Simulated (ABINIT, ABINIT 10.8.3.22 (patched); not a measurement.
**BaTe (Fm-3m): making up for missing bands**

Wanted: gap and time of BaTe (Fm-3m) with truncated and completed band sums.

Program: ABINIT 10.8.3.22 (patched build). Level of theory: LDA and many-body steps on it, plane waves. Results are calculated unless marked as measured.

The database entry behind the starting cell differs from later determinations by our own check (about 0.2 % short), so it need not match the best structure at ambient conditions.

### Step 1. Set-up

The structure is cubic, space group Fm-3m (No. 225). Conventional cell: a = 6.986 Å, b = 6.986 Å, c = 6.986 Å, α = 90.00°, β = 90.00°, γ = 90.00°. Ba has 6 Te at 3.49 Å nearest. Te has 6 Ba at 3.49 Å nearest. Farther neighbours and most contacts between anions are not listed.

The cell and positions come from the Crystallography Open Database and are kept as given unless a step says otherwise. Spin-orbit coupling is left out unless a step names it.

### Step 2. Empty states on the mesh, 2×2×2 mesh, 83 bands

This step: ABINIT 10.8.3.22 (patched build); DFT, LDA, plane waves, norm-conserving pseudopotentials.

The sums over transitions need many empty states on a uniform mesh; this step solves for them.

The input, run.abi:

```
acell 3*1.0 Angstrom
rprim 
  -0.000000000000 3.493000000000 3.493000000000
  3.493000000000 -0.000000000000 3.493000000000
  3.493000000000 3.493000000000 -0.000000000000
ntypat 2
znucl 56 52
natom 2
typat 1 2
xred 
  0.000000000000 0.000000000000 0.000000000000
  0.500000000000 0.500000000000 0.500000000000
pp_dirpath "pseudos"
pseudos "Ba.upf, Te.upf"
ecut 34
ngkpt 2 2 2
nshiftk 1
shiftk 0 0 0
kptopt 1
chksymbreak 0
iscf -2
irdden 1
istwfk *1
nband 83
nbdbuf 6
tolwfr 1e-09
nstep 60
prtvol 0
indata_prefix "in"
outdata_prefix "out"
tmpdata_prefix "tmp"
```

The run is started by

```sh
> abinit run.abi > log
```

Numbers of over 12 decimals in the logs are rounded to 6 here.

Output:

```text
.Version 10.8.3.22 of ABINIT. v10.8.2 released Aug 2026.

 Symmetries : space group Fm -3 m (#225); Bravais cF (face-center cubic)
[... echo of the input left out ...]
== DATASET  1 ==================================================================
-   mpi_nproc: 1, omp_nthreads: -1 (-1 if OMP is not activated)

--- !DatasetInfo
iteration_state: {dtset: 1, }
dimensions: {natom: 2, nkpt: 3, mband: 83, nsppol: 1, nspinor: 1, nspden: 1, mpw: 5577, }
cutoff_energies: {ecut:  34.0, pawecutdg:  -1.0, }
[...]
1.42674    1.42674    1.42674    1.49439    1.49439    1.64038    1.64038    1.64038
   1.70760    1.76450    1.76744    1.76744    1.76744    1.77354    1.77354    1.77354
   1.79002    1.79002    1.79002
 prteigrs : prtvol=0 or 1, do not print more k-points.

== END DATASET(S) ==============================================================
================================================================================

 -outvars: echo values of variables after computation  --------
            nband          83
             nkpt           3
          spgroup         225
 [... the other variables as echoed above ...]

 Calculation completed.
```

Wall time 34 s (1 MPI rank of Arm Neoverse V2, shared host); peak memory 0.09 GiB.

Numbers from this step:

```yaml
gap: 1.423 eV
k_of_the_valence_top: 0, 0, 0
k_of_the_conduction_bottom: 0.5, 0.5, 0
least_direct_gap: 1.800 eV
k_points_computed: 3
lowest_point_of_the_top_converged_band_above_the_valence_top: 41.77 eV
```

On this mesh the gap is 1.423 eV.

The density comes from a self-consistent run that is not shown.

### Step 3. Screening, 2×2×2 mesh, 77 bands, screening to 122.5 eV

The RPA dielectric matrix is built and inverted for each q.

This step: RPA screening on LDA, plane waves, norm-conserving pseudopotentials.

run.abi, as its differences from that of step 2:

```diff
@@ -20,10 +20,11 @@
 chksymbreak 0
-iscf -2
-irdden 1
 istwfk *1
-nband 83
-nbdbuf 6
-tolwfr 1e-09
-nstep 60
-prtvol 0
+occopt 1
+irdwfk 1
+optdriver 3
+nband 77
+ecuteps 4.5
+inclvkb 2
+awtr 1
+symchi 1
 indata_prefix "in"
```

The run is started by

```sh
> abinit run.abi > log
```

Output:

```text
.Version 10.8.3.22 of ABINIT. v10.8.2 released Aug 2026.

 Symmetries : space group Fm -3 m (#225); Bravais cF (face-center cubic)
[... echo of the input left out ...]
== DATASET  1 ==================================================================
-   mpi_nproc: 1, omp_nthreads: -1 (-1 if OMP is not activated)

--- !DatasetInfo
iteration_state: {dtset: 1, }
dimensions: {natom: 2, nkpt: 3, mband: 77, nsppol: 1, nspinor: 1, nspden: 1, mpw: 5577, }
cutoff_energies: {ecut:  34.0, pawecutdg:  -1.0, }
electrons: {nelect:   2.60000000E+01, charge:   0.00000000E+00, occopt:   1.00000000E+00, tsmear:   1.00000000E-02, }

 SCREENING: Calculation of the susceptibility and dielectric matrices

 Based on a program developped by R.W. Godby, V. Olevano, G. Onida, and L. Reining.
 Incorporated in ABINIT by V. Olevano, G.-M. Rignanese, and M. Torrent.
.Using double precision arithmetic ; gwpc =  8

[... cell and pseudopotentials left out ...]
--------------------------------------------------------------------------------

 ==== K-mesh for the wavefunctions ====
 Number of points in the irreducible wedge :     3
[... list of points left out ...]
 Together with 48 symmetry operations and time-reversal symmetry
 yields     8 points in the full Brillouin Zone.

 ==== Q-mesh for the screening function ====
 Number of points in the irreducible wedge :     3
[... list of points left out ...]
 Together with 48 symmetry operations and time-reversal symmetry
 yields     8 points in the full Brillouin Zone.

 setmesh: FFT mesh size selected  =    36x   36x   36
          total number of points  =        46656

 vcoul_init : cutoff-mode = AUXILIARY_FUNCTION
 q-points for optical limit:   1
     1)      0.000010    0.000020    0.000030

- screening: taking advantage of time-reversal symmetry
- Maximum band index for partially occupied states nbvw = 13
- Remaining bands to be divided among processors   nbcw = 64
- Number of bands treated by each node ~64

 Number of electrons calculated from density =   26.0000; Expected =   26.0000
 average of density, n =  0.045201
 r_s =    1.7415
 omega_plasma =   20.5084 [eV]

 calculating chi0 at frequencies [eV] :
  1    0.000000E+00    0.000000E+00
  2    0.000000E+00    2.050837E+01

--------------------------------------------------------------------------------
  q-point number  1        q = ( 0.000000, 0.000000, 0.000000) [r.l.u.]
--------------------------------------------------------------------------------
[... chi0 elements left out ...]
 For q-point:  0.000010 0.000020 0.000030
  dielectric constant =  12.9492
  dielectric constant without local fields =  15.6053

  Average fulfillment of the sum rule on Im[epsilon] for q-point    1 :     62.11  [%]
[... wings left out ...]
  q-point number  2        q = ( 0.500000, 0.000000, 0.000000) [r.l.u.]
--------------------------------------------------------------------------------
[... chi0 elements left out ...]
  Average fulfillment of the sum rule on Im[epsilon] for q-point    2 :     70.82  [%]

 [... 1 further q-points ...]
```

Run time: 11 s. Hardware: 1 MPI rank; peak memory 0.27 GiB.

This step gave:

| Item | Value |
| --- | --- |
| ε∞ with local fields, on this mesh, along the program's q direction | 12.95 |
| the same without local fields | 15.61 |
| plasma frequency | 20.51 eV |
| plane waves in the screening matrix | 259 |

Local fields lower ε∞ by 17 %. On a Γ-centred mesh this coarse the value itself is usually too large, while a short band sum pulls it down.

### Step 4. 77 bands

The self-energy is evaluated for the states that the input lists, and the levels follow from it, in one-shot runs by the linearised quasiparticle equation.

This step: G0W0 on LDA, plane waves, norm-conserving pseudopotentials.

run.abi, as its differences from that of step 3:

```diff
@@ -23,8 +23,17 @@
 irdwfk 1
-optdriver 3
+optdriver 4
 nband 77
+gwcalctyp 0
+ecutsigx 34
+symsigma 1
+nkptgw 2
+kptgw 
+  0.0000000000 0.0000000000 0.0000000000
+  0.5000000000 0.5000000000 0.0000000000
+bdgw 
+  11 17
+  12 15
 ecuteps 4.5
-inclvkb 2
-awtr 1
-symchi 1
+irdscr 1
+ppmodel 1
 indata_prefix "in"
```

The run is started by

```sh
> abinit run.abi > log
```

Output:

```text
.Version 10.8.3.22 of ABINIT. v10.8.2 released Aug 2026.

 Symmetries : space group Fm -3 m (#225); Bravais cF (face-center cubic)
[... echo of the input left out ...]
== DATASET  1 ==================================================================
-   mpi_nproc: 1, omp_nthreads: -1 (-1 if OMP is not activated)

--- !DatasetInfo
iteration_state: {dtset: 1, }
dimensions: {natom: 2, nkpt: 3, mband: 77, nsppol: 1, nspinor: 1, nspden: 1, mpw: 5577, }
cutoff_energies: {ecut:  34.0, pawecutdg:  -1.0, }
electrons: {nelect:   2.60000000E+01, charge:   0.00000000E+00, occopt:   1.00000000E+00, tsmear:   1.00000000E-02, }

 SIGMA: Calculation of the GW corrections

 Based on a program developped by R.W. Godby, V. Olevano, G. Onida, and L. Reining.
 Incorporated in ABINIT by V. Olevano, G.-M. Rignanese, and M. Torrent.
.Using double precision arithmetic ; gwpc =  8

[... cell and pseudopotentials left out ...]
--------------------------------------------------------------------------------

 ==== K-mesh for the wavefunctions ====
 Number of points in the irreducible wedge :     3
[... list of points left out ...]
 Together with 48 symmetry operations and time-reversal symmetry
 yields     8 points in the full Brillouin Zone.

 ==== Q-mesh for screening function ====
 Number of points in the irreducible wedge :     3
[... list of points left out ...]
 Together with 48 symmetry operations and time-reversal symmetry
 yields     8 points in the full Brillouin Zone.

 vcoul_init : cutoff-mode = AUXILIARY_FUNCTION
 q-points for optical limit:   1
     1)      0.000010    0.000020    0.000030
 setmesh: FFT mesh size selected  =    50x   50x   50
          total number of points  =       125000

 Number of electrons calculated from density =   26.0000; Expected =   26.0000
 average of density, n =  0.045201
 r_s =    1.7415
 omega_plasma =   20.5084 [eV]

 === KS Band Gaps ===
  >>>> For spin  1
   Minimum direct gap =   1.7997 [eV], located at k-point      :   0.5000  0.5000  0.0000
   Fundamental gap    =   1.4233 [eV], Top of valence bands at :   0.0000  0.0000  0.0000
                                       Bottom of conduction at :   0.5000  0.5000  0.0000
 SIGMA fundamental parameters:
 PLASMON POLE MODEL  1
 number of plane-waves for SigmaX                 5577
 number of plane-waves for SigmaC and W            259
 number of plane-waves for wavefunctions          5577
 number of bands                                    77
 number of independent spin polarizations            1
 number of spinorial components                      1
 number of k-points in IBZ                           3
 number of q-points in IBZ                           3
 number of symmetry operations                      48
 number of k-points in BZ                            8
 number of q-points in BZ                            8
 number of frequencies for dSigma/dE                 9
 frequency step for dSigma/dE [eV]                0.25
 number of omega for Sigma on real axis              0
 max omega for Sigma on real axis  [eV]           0.00
 zcut for avoiding poles [eV]                     0.10

 EPSILON^-1 parameters (SCR file):
 dimension of the eps^-1 matrix on file            259
 dimension of the eps^-1 matrix used               259
 number of plane-waves for wavefunctions          5577
 number of bands                                    77
 number of q-points in IBZ                           3
 number of frequencies                               2
 number of real frequencies                          1
 number of imag frequencies                          1

 matrix elements of self-energy operator (all in [eV])

 Perturbative Calculation

--- !SelfEnergy_ee
iteration_state: {dtset: 1, }
kpoint     : [   0.000,    0.000,    0.000, ]
spin       : 1
KS_gap     :    2.707
QP_gap     :    3.974
Delta_QP_KS:    1.267
data: !SigmaeeData |
     Band     E0 <VxcDFT>   SigX SigC(E0)      Z dSigC/dE  Sig(E)    E-E0       E
       11   3.431 -11.873 -14.606   2.059   0.796  -0.256 -12.409  -0.536   2.895
       12   3.431 -11.873 -14.606   2.059   0.796  -0.256 -12.409  -0.536   2.895
       13   3.431 -11.873 -14.606   2.059   0.796  -0.256 -12.409  -0.536   2.895
       14   6.138  -8.610  -4.184  -3.534   0.819  -0.221  -7.879   0.731   6.868
       15   6.284  -8.721  -4.018  -3.629   0.811  -0.233  -7.850   0.872   7.155
       16   6.284  -8.721  -4.018  -3.629   0.811  -0.233  -7.850   0.872   7.155
       17   6.284  -8.721  -4.018  -3.629   0.811  -0.233  -7.850   0.872   7.155

--- !SelfEnergy_ee
iteration_state: {dtset: 1, }
kpoint     : [   0.500,    0.500,    0.000, ]
spin       : 1
KS_gap     :    1.800
QP_gap     :    3.037
Delta_QP_KS:    1.238
data: !SigmaeeData |
     Band     E0 <VxcDFT>   SigX SigC(E0)      Z dSigC/dE  Sig(E)    E-E0       E
       12   3.054 -11.568 -14.271   2.029   0.796  -0.256 -12.105  -0.537   2.517
       13   3.054 -11.568 -14.271   2.029   0.796  -0.256 -12.105  -0.537   2.517
       14   4.854  -7.880  -3.625  -3.395   0.815  -0.227  -7.179   0.701   5.555
       15   7.876 -10.586  -5.526  -3.658   0.810  -0.235  -9.451   1.135   9.012

== END DATASET(S) ==============================================================
================================================================================

 -outvars: echo values of variables after computation  --------
           etotal      0.0000000000E+00
            nband          77
             nkpt           3
          spgroup         225
 [... the other variables as echoed above ...]

 Calculation completed.
```

It took 11 s on 1 MPI rank; peak memory 0.3 GiB.

Numbers from this step:

```
G0W0 gap on the points computed              : 2.660 eV
starting gap on the mesh                     : 1.423 eV
k of the valence top                         : 0, 0, 0
k of the conduction bottom                   : 0.5, 0.5, 0
Z at the valence top                         : 0.796
Z at the conduction bottom                   : 0.815
least direct G0W0 gap on the computed points : 3.038 eV
```

The gap on the mesh goes from 1.42 eV to 2.66 eV, a correction of +1.24 eV.

### Step 5. Screening, 2×2×2 mesh, 21 bands, screening to 122.5 eV

This step: RPA screening on LDA, plane waves, norm-conserving pseudopotentials.

run.abi, as its differences from that of step 4:

```diff
@@ -23,17 +23,8 @@
 irdwfk 1
-optdriver 4
-nband 77
-gwcalctyp 0
-ecutsigx 34
-symsigma 1
-nkptgw 2
-kptgw 
-  0.0000000000 0.0000000000 0.0000000000
-  0.5000000000 0.5000000000 0.0000000000
-bdgw 
-  11 17
-  12 15
+optdriver 3
+nband 21
 ecuteps 4.5
-irdscr 1
-ppmodel 1
+inclvkb 2
+awtr 1
+symchi 1
 indata_prefix "in"
```

The run is started by

```sh
> abinit run.abi > log
```

Output:

```text
.Version 10.8.3.22 of ABINIT. v10.8.2 released Aug 2026.

 Symmetries : space group Fm -3 m (#225); Bravais cF (face-center cubic)
[... echo of the input left out ...]
== DATASET  1 ==================================================================
-   mpi_nproc: 1, omp_nthreads: -1 (-1 if OMP is not activated)

--- !DatasetInfo
iteration_state: {dtset: 1, }
dimensions: {natom: 2, nkpt: 3, mband: 21, nsppol: 1, nspinor: 1, nspden: 1, mpw: 5577, }
cutoff_energies: {ecut:  34.0, pawecutdg:  -1.0, }
electrons: {nelect:   2.60000000E+01, charge:   0.00000000E+00, occopt:   1.00000000E+00, tsmear:   1.00000000E-02, }

 SCREENING: Calculation of the susceptibility and dielectric matrices

 Based on a program developped by R.W. Godby, V. Olevano, G. Onida, and L. Reining.
 Incorporated in ABINIT by V. Olevano, G.-M. Rignanese, and M. Torrent.
.Using double precision arithmetic ; gwpc =  8

[... cell and pseudopotentials left out ...]
--------------------------------------------------------------------------------

 ==== K-mesh for the wavefunctions ====
 Number of points in the irreducible wedge :     3
[... list of points left out ...]
 Together with 48 symmetry operations and time-reversal symmetry
 yields     8 points in the full Brillouin Zone.

 ==== Q-mesh for the screening function ====
 Number of points in the irreducible wedge :     3
[... list of points left out ...]
 Together with 48 symmetry operations and time-reversal symmetry
 yields     8 points in the full Brillouin Zone.

 setmesh: FFT mesh size selected  =    36x   36x   36
          total number of points  =        46656

 vcoul_init : cutoff-mode = AUXILIARY_FUNCTION
 q-points for optical limit:   1
     1)      0.000010    0.000020    0.000030

- screening: taking advantage of time-reversal symmetry
- Maximum band index for partially occupied states nbvw = 13
- Remaining bands to be divided among processors   nbcw = 8
- Number of bands treated by each node ~8

 Number of electrons calculated from density =   26.0000; Expected =   26.0000
 average of density, n =  0.045201
 r_s =    1.7415
 omega_plasma =   20.5084 [eV]

 calculating chi0 at frequencies [eV] :
  1    0.000000E+00    0.000000E+00
  2    0.000000E+00    2.050837E+01

--------------------------------------------------------------------------------
  q-point number  1        q = ( 0.000000, 0.000000, 0.000000) [r.l.u.]
--------------------------------------------------------------------------------
[... chi0 elements left out ...]
 For q-point:  0.000010 0.000020 0.000030
  dielectric constant =  12.6654
  dielectric constant without local fields =  15.3718

  Average fulfillment of the sum rule on Im[epsilon] for q-point    1 :     13.84  [%]
[... wings left out ...]
  q-point number  2        q = ( 0.500000, 0.000000, 0.000000) [r.l.u.]
--------------------------------------------------------------------------------
[... chi0 elements left out ...]
  Average fulfillment of the sum rule on Im[epsilon] for q-point    2 :     26.76  [%]

 [... 1 further q-points ...]
```

Run time: 3.4 s. Hardware: 1 MPI rank; peak memory 0.17 GiB.

Numbers from this step:

```
ε∞ with local fields, on this mesh, along the program's q direction : 12.67
the same without local fields                                       : 15.37
plasma frequency                                                    : 20.51 eV
plane waves in the screening matrix                                 : 259
```

[end of part 1 of 2]

[Paths, hosts, dates, memory and timing lines, banners, echoed tables and standing remarks are left out of the program output.]

[Logs are printed without paths, hosts, clocks, repeated set-up lines and the standing remarks that a program may print on its own settings, such as how far it seeks lower states.]

[Runs of the session that timed out or met a known fault of the program may be left out.]

[Hosts, paths, dates, database ids (printed as entryN), source tags and the programs' standing remarks are cut or masked in the printed files.]

[G0W0 gaps are taken among the corrected bands and points alone; a level outside them can change the order at an edge.]

[Where the unnamed code stands beside ABINIT at settings called matched, ABINIT's density can come from a denser mesh and the files from another edition; pairs whose starting gaps differed by over 0.03 eV were left out, so agreement reads better than it is.]
